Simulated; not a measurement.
# AgO2 (model structure): what the settings do to the optical spectrum, part 2 of 2

How far do the settings move the optical read-outs of AgO2 (model structure)? The structure is a model built here, which may or may not match a known phase.

DFT, PBE, plane-wave PAW, default files, scalar-relativistic, independent-particle optical response without local fields.

So far. Step 4 (Functional LDA): The strongest peak goes from 2.91 to 2.89 eV, at about the same cost. Step 5 (Coarser mesh, 10×8×1): The strongest peak stays at 2.91 eV, in 54 % of the base run's time.

## Step 7: Biaxial strain, x +2.0 %, y +2.0 % (continued)

The absorbance of the free sheet, E ∥ x has structure finer than the step of the table below, so its rows give means over 0.25 eV, whole bins alone (the curve runs from 0.3 to 15 eV). Peaks (eV: height): base run 0.750: 5.03, 2.300: 17.6, 2.900: 21.2, 7.050: 4.91, 12.100: 10.1; biaxial strain, x +2.0 %, y +2.0 % 0.650: 5.15, 2.200: 19.1, 2.800: 20.6, 9.450: 5.03, 11.800: 9.58.

The runs together, line E ∥ x. Absorbance of the free sheet, E ∥ x against photon energy; means over each step:

```csv
photon energy (eV),base run (%),"biaxial strain, x +2.0 %, y +2.0 % (%)"
0.50,2.52,3.16
0.75,4.33,3.74
1.00,1.35,0.982
1.25,1.95,3.28
1.50,5.33,4.65
1.75,7.23,11.0
2.00,14.1,15.4
2.25,16.4,17.7
2.50,13.4,13.2
2.75,14.9,19.9
3.00,20.6,15.8
3.25,14.8,11.0
3.50,10.8,9.53
3.75,9.82,5.92
4.00,5.97,3.35
4.25,3.53,1.41
4.50,1.71,0.773
4.75,0.808,0.868
5.00,0.995,0.585
5.25,0.664,0.509
5.50,0.539,0.569
5.75,0.526,0.808
6.00,0.826,0.874
6.25,1.08,0.670
6.50,0.663,1.83
6.75,1.90,4.12
7.00,4.55,3.94
7.25,4.12,3.46
7.50,3.42,3.07
7.75,3.02,2.74
8.00,2.67,2.45
8.25,2.37,2.22
8.50,2.15,2.13
8.75,2.06,2.35
9.00,2.54,3.13
9.25,3.14,3.95
9.50,3.99,4.62
9.75,4.29,2.93
10.00,2.80,2.38
10.25,2.37,2.82
10.50,2.83,3.66
10.75,3.67,4.52
11.00,3.83,4.27
11.25,4.16,4.71
11.50,4.46,6.14
11.75,5.92,8.75
12.00,8.56,8.98
12.25,9.33,8.36
12.50,8.83,5.76
12.75,6.74,6.09
13.00,6.41,6.53
13.25,7.08,6.20
13.50,6.82,5.66
13.75,6.33,5.49
14.00,6.36,5.90
14.25,6.33,6.16
14.50,6.36,5.99
14.75,6.67,6.69
```

The strongest peak goes from 2.91 to 2.78 eV, at about the same cost.

## Step 8: Spin-orbit coupling

Spin-orbit coupling splits p, d and f bands, most on heavy atoms, and doubles the states to solve for.

This step: DFT, PBE, plane-wave PAW, default files, with spin-orbit coupling, independent-particle optical response without local fields.

File input.yaml:

```yaml
crystal:
  lattice:
    - [3.0649041387, 0.0, 0.0]
    - [0.0, 4.624198298, 0.0]
    - [0.0, 0.0, 19.42]
  atoms:
    - { symbol: Ag, position: [0.0, 0.0, 0.5486185201] }
    - { symbol: Ag, position: [0.5, 0.5, 0.4513814799] }
    - { symbol: O, position: [0.0, 0.5, 0.5221914414] }
    - { symbol: O, position: [0.0, 0.5, 0.3862115633] }
    - { symbol: O, position: [0.5, 0.0, 0.4778085586] }
    - { symbol: O, position: [0.5, 0.0, 0.6137884367] }
kpoints:
  mp_grid: { grid: [11, 8, 1] }
scf:
  occupations: { method: fermi_dirac, width: 0.1 }
hamiltonian:
  xc: pbe
  pseudopotentials: { kind: paw_fr }
magnetization:
  noncollinear: true
  spin_orbit: true
output:
  optics:
    e_range: [0, 15]
    de: 0.05
    sigma: 0.1
    drude_damping: 0.1
    nscf_kmesh: { grid: [16, 12, 1] }
    bands: { spectra_wanted_up_to: 15 }
```

The run is started by

```
dft run input.yaml --threads 4 --pin off --max-ram 8192MiB --backend cpu --events-out ev --progress --plain --runs-dir out
```

Numbers of over 12 decimals in the logs are rounded to 6 here.

The program printed:

```text
[...]
Crystal: 6 atoms, lattice volume = 275.234 Å³
Basis set: ecut = 420 eV, 5369 PW (Γ)
Bands: 76, of which v1, the nominal top of the filled ones, is band 62 counted from 1 (61 counted from 0)
[...]
k-points: 30 of 88
[...]
SCF 1 converged in 14 iterations: F = -17443.171265 eV  dr2 = 6.70e-12
[...]
SCF converged after 14 iterations
Magnetization: |M| = 0.0000 μB,  M = (+0.0000, +0.0000, +0.0000) μB
[...]
Free energy (F): -17443.171265 eV
[...]
Fermi energy:    -3.477225 eV
[...]
(head of the table of spectra)
# intraband_term = drude
# n_periodic_directions = 2
[...]
# eps1_interband_at_0_completed(xx yy zz) = 16.222396 54.193845 10.141892
# k_sum = mesh_cells
# eps2_relative_error = 0.0005
# drude_weight_relative_error = 0.0038
# eps1_interband_at_0_relative_error = 0.0125
# f_sum_interband_n_eff(xx yy zz) = 23.496665 19.829617 22.515748
# f_sum_interband_n_eff_momentum_only(xx yy zz) = 19.184138 15.946463 18.926552
# fermi_ev = -3.478305
# fermi_mp_grid = 16 12 1
# fermi_mp_shift = 0 0 0
# occupation_method = fermi_dirac
# smearing_width_ev = 1e-1
# drude_damping_ev = 1e-1
[...]
# drude_plasma_energy_ev(xx yy zz) = 0.907067 2.380518 0.000000
# f_sum_intraband_n_eff(xx yy zz) = 0.164235 1.131178 0.000000
# f_sum_n_eff(xx yy zz) = 23.660900 20.960794 22.515748 of n_electrons = 62.000000
```

It took 22 min on 4 threads of Arm Neoverse V2, shared host; peak memory 7 GiB.

Numbers from this step:

```
strongest absorbance peak                           : 2.922 eV
peak absorbance                                     : 21.29 %
bands summed                                        : 173
spectra valid up to                                 : 22.53 eV
program's estimate of the k-sum error in Im epsilon : 0.05 %
electrons in the f-sum                              : 23.66
```

The absorbance of the free sheet, E ∥ x has structure finer than the step of the table below, so its rows give means over 0.25 eV, whole bins alone (the curve runs from 0.3 to 15 eV). Peaks (eV: height): base run 0.750: 5.03, 2.300: 17.6, 2.900: 21.2, 7.050: 4.91, 12.100: 10.1; spin-orbit coupling 0.750: 5.00, 2.250: 16.7, 2.900: 21.2, 7.050: 4.69, 12.100: 10.0.

The runs together, line E ∥ x. Absorbance of the free sheet, E ∥ x against photon energy; means over each step:

```csv
photon energy (eV),base run (%),spin-orbit coupling (%)
0.50,2.52,2.46
0.75,4.33,4.35
1.00,1.35,1.51
1.25,1.95,1.92
1.50,5.33,5.24
1.75,7.23,7.36
2.00,14.1,13.9
2.25,16.4,16.0
2.50,13.4,13.6
2.75,14.9,14.7
3.00,20.6,20.6
3.25,14.8,14.9
3.50,10.8,10.9
3.75,9.82,9.80
4.00,5.97,6.10
4.25,3.53,3.67
4.50,1.71,1.79
4.75,0.808,0.823
5.00,0.995,0.984
5.25,0.664,0.767
5.50,0.539,0.498
5.75,0.526,0.543
6.00,0.826,0.786
6.25,1.08,1.06
6.50,0.663,0.813
6.75,1.90,1.84
7.00,4.55,4.34
7.25,4.12,4.21
7.50,3.42,3.44
7.75,3.02,3.03
8.00,2.67,2.68
8.25,2.37,2.38
8.50,2.15,2.17
8.75,2.06,2.07
9.00,2.54,2.55
9.25,3.14,3.17
9.50,3.99,4.05
9.75,4.29,4.25
10.00,2.80,2.78
10.25,2.37,2.37
10.50,2.83,2.85
10.75,3.67,3.66
11.00,3.83,3.87
11.25,4.16,4.21
11.50,4.46,4.53
11.75,5.92,6.02
12.00,8.56,8.64
12.25,9.33,9.47
12.50,8.83,8.67
12.75,6.74,6.57
13.00,6.41,6.47
13.25,7.08,7.16
13.50,6.82,6.80
13.75,6.33,6.33
14.00,6.36,6.43
14.25,6.33,6.34
14.50,6.36,6.38
14.75,6.67,6.68
```

The strongest peak goes from 2.91 to 2.92 eV, at 13 times the base run's time.

## Step 9: Runs side by side

Missteps, static runs and runs along another axis are left out of this table.

Times are for 4 threads of Arm Neoverse V2, shared host. Results by setting:

```csv
no.,run,strongest absorbance peak (eV),time,memory (GiB)
1,spectrum,2.911,1.8 min,2.0
2,functional LDA,2.891,1.8 min,2.0
3,"coarser mesh, 10×8×1",2.911,58 s,1.5
4,"biaxial strain, x +2.0 %, y +2.0 %",2.777,1.7 min,1.8
5,spin-orbit coupling,2.922,22 min,7.0
```

## Step 10: Results

```json
{"strongest absorbance peak": "2.91 eV", "peak absorbance": "21.2 %"}
```

In the base run the highest peak of the absorbance, the carriers’ rise at the lowest energies apart, is 21.2 % of normally incident light, at 2.91 eV (E ∥ x, up to 15 eV). The carriers' damping of 0.1 eV is typed, not computed; it shapes the response at the lowest energies. The run has no spin polarisation; magnetic order or correlation, untested here, could change the spectrum. In the base run the cell is 19.4 Å high, and the in-plane polarisability is (ε − 1) times that height over 4π; a run in another cell uses its own height. The Fermi-Dirac width of 0.1 eV acts as an electron temperature of 1200 K in the carriers' term.

[Logs are printed without paths, hosts, clocks, repeated set-up lines and the standing remarks that a program may print on its own settings, such as how far it seeks lower states.]

[Hosts, paths, dates, database ids (printed as entryN), source tags and the programs' standing remarks are cut or masked in the printed files.]
